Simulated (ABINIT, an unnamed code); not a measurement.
**SrGaSiH (P3m1): G0W0 with ABINIT, start to end**

How does a plane-wave GW calculation on SrGaSiH (P3m1) run from the first input to the gap?

Program: ABINIT 10.8.3. Level of theory: LDA and many-body steps on it, plane waves. Results are calculated unless marked as measured.

### Step 1. The structure

Symmetry: P3m1, No. 156, trigonal system. Conventional cell: a = 4.188 Å, b = 4.188 Å, c = 5.003 Å, α = 90.00°, β = 90.00°, γ = 120.00°. Nearest to Sr lie 3 H at 2.47 Å and 3 Si at 3.28 Å and 3 Ga at 3.31 Å. Ga has 1 H at 1.77 Å and 3 Si at 2.47 Å nearest. Nearest to Si lie 3 Ga at 2.47 Å and 3 Sr at 3.28 Å and 3 H at 3.33 Å. Nearest to H lie 1 Ga at 1.77 Å and 3 Sr at 2.47 Å. Farther neighbours are not listed.

The cell and positions come from the Crystallography Open Database and are kept as given unless a step says otherwise.

### Step 2. Ground state

This step: ABINIT 10.8.3; DFT, LDA, plane waves, norm-conserving pseudopotentials.

The ground-state density comes first.

The input, run.abi:

```
acell 3*1.0 Angstrom
rprim 
  4.188100000006 -0.000000000001 0.000000000000
  -2.094050000002 3.627000993595 0.000000000000
  0.000000000000 0.000000000000 5.002500000000
ntypat 4
znucl 38 31 14 1
natom 4
typat 1 2 3 4
xred 
  0.000000000000 0.000000000000 0.000000000000
  0.666666666667 0.333333333333 0.549400000000
  0.333333333333 0.666666666667 0.444400000000
  0.666666666667 0.333333333333 0.903100000000
pp_dirpath "pseudos"
pseudos "Sr.upf, Ga.upf, Si.upf, H.upf"
ecut 45
ngkpt 6 6 4
nshiftk 1
shiftk 0 0 0
kptopt 1
chksymbreak 0
nband 24
occopt 1
tolvrs 1e-10
nstep 60
prtwf 0
optforces 0
optstress 0
indata_prefix "in"
outdata_prefix "out"
tmpdata_prefix "tmp"
```

Command:

```sh
> OMP_NUM_THREADS=1 mpirun -n 4 abinit run.abi > log
```

Numbers of over 12 decimals in the logs are rounded to 6 here.

The program printed:

```text
.Version 10.8.3 of ABINIT. v10.8.2 released Aug 2026.

 Symmetries : space group P3 m 1 (#156); Bravais hP (primitive hexag.)
================================================================================
 Values of the parameters that define the memory need of the present run
     intxc =       0    ionmov =       0      iscf =       7    lmnmax =       6
     lnmax =       6     mgfft =      60  mpssoang =       3    mqgrid =    3001
     natom =       4  nloc_mem =       1    nspden =       1   nspinor =       1
    nsppol =       1      nsym =       6    n1xccc =    2501    ntypat =       4
    occopt =       1   xclevel =       1
-    mband =          24        mffmem =           1         mkmem =           6
       mpw =        7431          nfft =      138240          nkpt =          24
================================================================================
  Rough estimation (10% accuracy) of disk space for files :
================================================================================

--------------------------------------------------------------------------------
------------- Echo of variables that govern the present computation ------------
--------------------------------------------------------------------------------
 -outvars: echo values of preprocessed input variables --------
            acell      1.8897261259E+00  1.8897261259E+00  1.8897261259E+00 Bohr

      chksymbreak           0
             ecut      4.50000000E+01 Hartree
-          fftalg         312

              ixc       -1012
              kpt      0.00000000E+00  0.00000000E+00  0.00000000E+00
                       1.66666667E-01  0.00000000E+00  0.00000000E+00
                       3.33333333E-01  0.00000000E+00  0.00000000E+00
                       5.00000000E-01  0.00000000E+00  0.00000000E+00
                       1.66666667E-01  1.66666667E-01  0.00000000E+00
                       3.33333333E-01  1.66666667E-01  0.00000000E+00
                       3.33333333E-01  3.33333333E-01  0.00000000E+00
                       0.00000000E+00  0.00000000E+00  2.50000000E-01
                       1.66666667E-01  0.00000000E+00  2.50000000E-01
   [... 13 further rows ...]
                       3.33333333E-01  1.66666667E-01  5.00000000E-01
                       3.33333333E-01  3.33333333E-01  5.00000000E-01
         kptrlatt        6    0    0      0    6    0      0    0    4
          kptrlen      3.78134198E+01
P           mkmem           6
            natom           4
            nband          24
            ngfft          48      48      60
             nkpt          24
            nstep          60
             nsym           6
           ntypat           4
              occ      2.000000  2.000000  2.000000  2.000000  2.000000  2.000000
                       2.000000  2.000000  2.000000  2.000000  2.000000  2.000000
                       2.000000  2.000000  2.000000  2.000000  2.000000  2.000000
                       0.000000  0.000000  0.000000  0.000000  0.000000  0.000000
        optforces           0
        optstress           0
            prtwf           0
            rprim      4.1881000000E+00 -1.0000000000E-12  0.0000000000E+00
[...]
spgroup         156

           tolvrs      1.00000000E-10

             xred      0.0000000000E+00  0.0000000000E+00  0.0000000000E+00
[...]
znucl       38.00000   31.00000   14.00000    1.00000

================================================================================

 chkinp: Checking input parameters for consistency.

================================================================================
== DATASET  1 ==================================================================
-   mpi_nproc: 4, omp_nthreads: 1 (-1 if OMP is not activated)

--- !DatasetInfo
iteration_state: {dtset: 1, }
dimensions: {natom: 4, nkpt: 24, mband: 24, nsppol: 1, nspinor: 1, nspden: 1, mpw: 7431, }
cutoff_energies: {ecut:  45.0, pawecutdg:  -1.0, }
electrons: {nelect:   3.60000000E+01, charge:   0.00000000E+00, occopt:   1.00000000E+00, tsmear:   1.00000000E-02, }

 Real(R)+Recip(G) space primitive vectors, cartesian coordinates (Bohr,Bohr^-1):
 R(1)=  7.9143620  0.0000000  0.0000000  G(1)=  0.1263526  0.0729497  0.0000000
 R(2)= -3.9571810  6.8540385  0.0000000  G(2)=  0.0000000  0.1458994  0.0000000
 R(3)=  0.0000000  0.0000000  9.4533549  G(3)=  0.0000000  0.0000000  0.1057826
 Unit cell volume ucvol=  5.1280047E+02 bohr^3
 Angles (23,13,12)=  9.00000000E+01  9.00000000E+01  1.20000000E+02 degrees

 getcut: wavevector=  0.0000  0.0000  0.0000  ngfft=  48  48  60
         ecut(hartree)=     45.000   => boxcut(ratio)=   2.00842

--- Pseudopotential description ------------------------------------------------
- Sr Generated using ONCVPSP code by D. R. Hamann
- 38.00000  10.00000  180309                  znucl, zion, pspdat
12 -1012 2 -1 1812                            pspcod,pspxc,lmax,lloc,mmax
     nproj     2     2     2
  pspatm : epsatm=   12.22067766
         --- l  ekb(1:nproj) -->
[...]
pspatm: atomic psp has been read  and splines computed

- Ga Generated using ONCVPSP code by D. R. Hamann
- 31.00000  21.00000  180309                  znucl, zion, pspdat
12 -1012 2 -1 1858                            pspcod,pspxc,lmax,lloc,mmax
     nproj     2     2     2
  pspatm : epsatm=   21.89818218
         --- l  ekb(1:nproj) -->
[...]
pspatm: atomic psp has been read  and splines computed

- Si Generated using ONCVPSP code by D. R. Hamann
- 14.00000   4.00000  180309                  znucl, zion, pspdat
12 -1012 2 -1 1510                            pspcod,pspxc,lmax,lloc,mmax
     nproj     2     2     2
  pspatm : epsatm=    6.67003958
         --- l  ekb(1:nproj) -->
[...]
pspatm: atomic psp has been read  and splines computed

- H Generated using ONCVPSP code by D. R. Hamann
-  1.00000   1.00000  180309                  znucl, zion, pspdat
12 -1012 1 -1 1180                            pspcod,pspxc,lmax,lloc,mmax
     nproj     2     1     0
  pspatm : epsatm=    0.35439867
         --- l  ekb(1:nproj) -->
[...]
1   -0.275071
 pspatm: atomic psp has been read  and splines computed

   1.48115873E+03                                ecore*ucvol(ha*bohr**3)
--------------------------------------------------------------------------------

_setup2: Arith. and geom. avg. npw (full set) are    7396.674    7396.663

================================================================================

--- !BeginCycle
iteration_state: {dtset: 1, }
solver: {iscf: 7, nstep: 60, nline: 4, wfoptalg: 0, }
tolerances: {tolvrs: 1.00E-10, }

     iter   Etot(hartree)      deltaE(h)  residm     vres2
 ETOT  1  -282.50214930719    -2.825E+02 4.888E-01 9.816E+03
 ETOT  2  -284.54099499367    -2.039E+00 9.558E-02 1.807E+04
 ETOT  3  -286.74321554593    -2.202E+00 3.342E-02 2.973E+03
 ETOT  4  -286.96010366446    -2.169E-01 2.523E-02 1.294E+03
 ETOT  5  -287.08912233814    -1.290E-01 1.905E-02 2.399E+02
 ETOT  6  -287.10712725322    -1.800E-02 8.849E-03 7.918E+01
 ETOT  7  -287.11626428118    -9.137E-03 2.244E-03 3.485E-01
 ETOT  8  -287.11618258447     8.170E-05 1.373E-03 9.953E-01
 ETOT  9  -287.11633094902    -1.484E-04 4.974E-04 9.901E-03
 ETOT 10  -287.11633224396    -1.295E-06 2.869E-04 4.131E-06
 ETOT 11  -287.11633224601    -2.046E-09 2.336E-04 1.442E-06
 ETOT 12  -287.11633224655    -5.390E-10 2.038E-04 7.242E-09
 ETOT 13  -287.11633224654     5.116E-12 1.964E-04 2.425E-10
 ETOT 14  -287.11633224655    -1.205E-11 1.261E-04 2.447E-11

 At SCF step   14       vres2   =  2.45E-11 < tolvrs=  1.00E-10 =>converged.

--- !ResultsGS
iteration_state: {dtset: 1, }
comment   : Summary of ground state results
lattice_vectors:
- [  7.9143620,  -0.0000000,   0.0000000, ]
- [ -3.9571810,   6.8540385,   0.0000000, ]
- [  0.0000000,   0.0000000,   9.4533549, ]
lattice_lengths: [   7.91436,    7.91436,    9.45335, ]
lattice_angles: [ 90.000,  90.000, 120.000, ] # degrees, (23, 13, 12)
lattice_volume:   5.1280047E+02
convergence: {deltae: -1.205E-11, res2:  2.447E-11, residm:  1.261E-04, diffor:  0.000E+00, }
etotal    :  -2.87116332E+02
entropy   :   0.00000000E+00
fermie    :   2.26148966E-01
cartesian_stress_tensor: null
pressure_GPa: null
xred      :
- [  0.0000E+00,   0.0000E+00,   0.0000E+00, Sr]
- [  6.6667E-01,   3.3333E-01,   5.4940E-01, Ga]
- [  3.3333E-01,   6.6667E-01,   4.4440E-01, Si]
- [  6.6667E-01,   3.3333E-01,   9.0310E-01,  H]
cartesian_forces: null
force_length_stats: {min: null, max: null, mean: null, }

 Integrated electronic density in atomic spheres:
 ------------------------------------------------
 Atom  Sphere_radius  Integrated_density
[...]
4        2.00000          1.40760423
================================================================================

 ----iterations are completed or convergence reached----

 Mean square residual over all n,k,spin=   50.672E-08; max=  12.610E-05
 reduced coordinates (array xred) for    4 atoms
       0.000000000000      0.000000000000      0.000000000000
       0.666666666667      0.333333333333      0.549400000000
       0.333333333333      0.666666666667      0.444400000000
       0.666666666667      0.333333333333      0.903100000000
 rms dE/dt=  0.0000E+00; max dE/dt=  0.0000E+00; dE/dt below (all hartree)
    1       0.000000000000      0.000000000000      0.000000000000
    2       0.000000000000      0.000000000000      0.000000000000
    3       0.000000000000      0.000000000000      0.000000000000
    4       0.000000000000      0.000000000000      0.000000000000

 cartesian coordinates (angstrom) at end:
    1      0.000000     0.000000     0.000000
    2      2.094050     1.209000     2.748374
    3      6.7e-13     2.418001     2.223111
    4      2.094050     1.209000     4.517758
 length scales=  1.889726125908  1.889726125908  1.889726125908 bohr
              =  1.000000000000  1.000000000000  1.000000000000 angstroms
 prteigrs : about to open file out_EIG
 Fermi (or HOMO) energy (hartree) =   0.22615   Average Vxc (hartree)=  -0.36649
 Eigenvalues (hartree) for nkpt=  24  k points:
 kpt#   1, nband= 24, wtk=  0.00694, kpt=  0.0000  0.0000  0.0000 (reduced coord)
  -5.03316   -3.23857   -3.23743   -3.23743   -1.06904   -0.41299   -0.40598   -0.40598
  -0.32651   -0.32425   -0.32425   -0.32290   -0.32290   -0.14720    0.05946    0.15852
   0.20001    0.20001    0.25374    0.33972    0.33972    0.37802    0.37804    0.37869
 prteigrs : prtvol=0 or 1, do not print more k-points.

--- !EnergyTerms
iteration_state     : {dtset: 1, }
comment             : Components of total free energy in Hartree
kinetic             :  1.31187814092331E+02
hartree             :  1.29422761954075E+02
xc                  : -3.54717808228817E+01
Ewald energy        : -1.25351146994968E+02
psp_core            :  2.88837239833858E+00
local_psp           : -3.36316800983148E+02
non_local_psp       : -5.34755518902993E+01
total_energy        : -2.87116332246552E+02
total_energy_eV     : -7.81283341429035E+03
band_energy         : -3.66371955896707E+01

== END DATASET(S) ==============================================================
================================================================================

 -outvars: echo values of variables after computation  --------
           etotal     -2.8711633225E+02
            nband          24
             nkpt          24
          spgroup         156
 [... the other variables as echoed above ...]

 Calculation completed.
```

The job ended after 55 s (4 MPI ranks of Arm Neoverse V1, shared host; peak memory 0.4 GiB).

Numbers from this step:

* total energy: -7812.8334 eV
* gap: 0.3241 eV
* k of the valence top: 0, 0, 0.5
* k of the conduction bottom: 0.5, 0, 0
* least direct gap: 0.8800 eV

The gap is indirect, with the least direct gap 0.56 eV higher.

[end of part 1 of 3]

[Paths, hosts, dates, memory and timing lines, banners, echoed tables and standing remarks are left out of the program output.]

[Logs are printed without paths, hosts, clocks, repeated set-up lines and the standing remarks that a program may print on its own settings, such as how far it seeks lower states.]

[Runs of the session that timed out or met a known fault of the program may be left out.]

[Hosts, paths, dates, database ids (printed as entryN), source tags and the programs' standing remarks are cut or masked in the printed files.]

[G0W0 gaps are taken among the corrected bands and points alone; a level outside them can change the order at an edge.]

[Where the unnamed code stands beside ABINIT at settings called matched, ABINIT's density can come from a denser mesh and the files from another edition; pairs whose starting gaps differed by over 0.03 eV were left out, so agreement reads better than it is.]
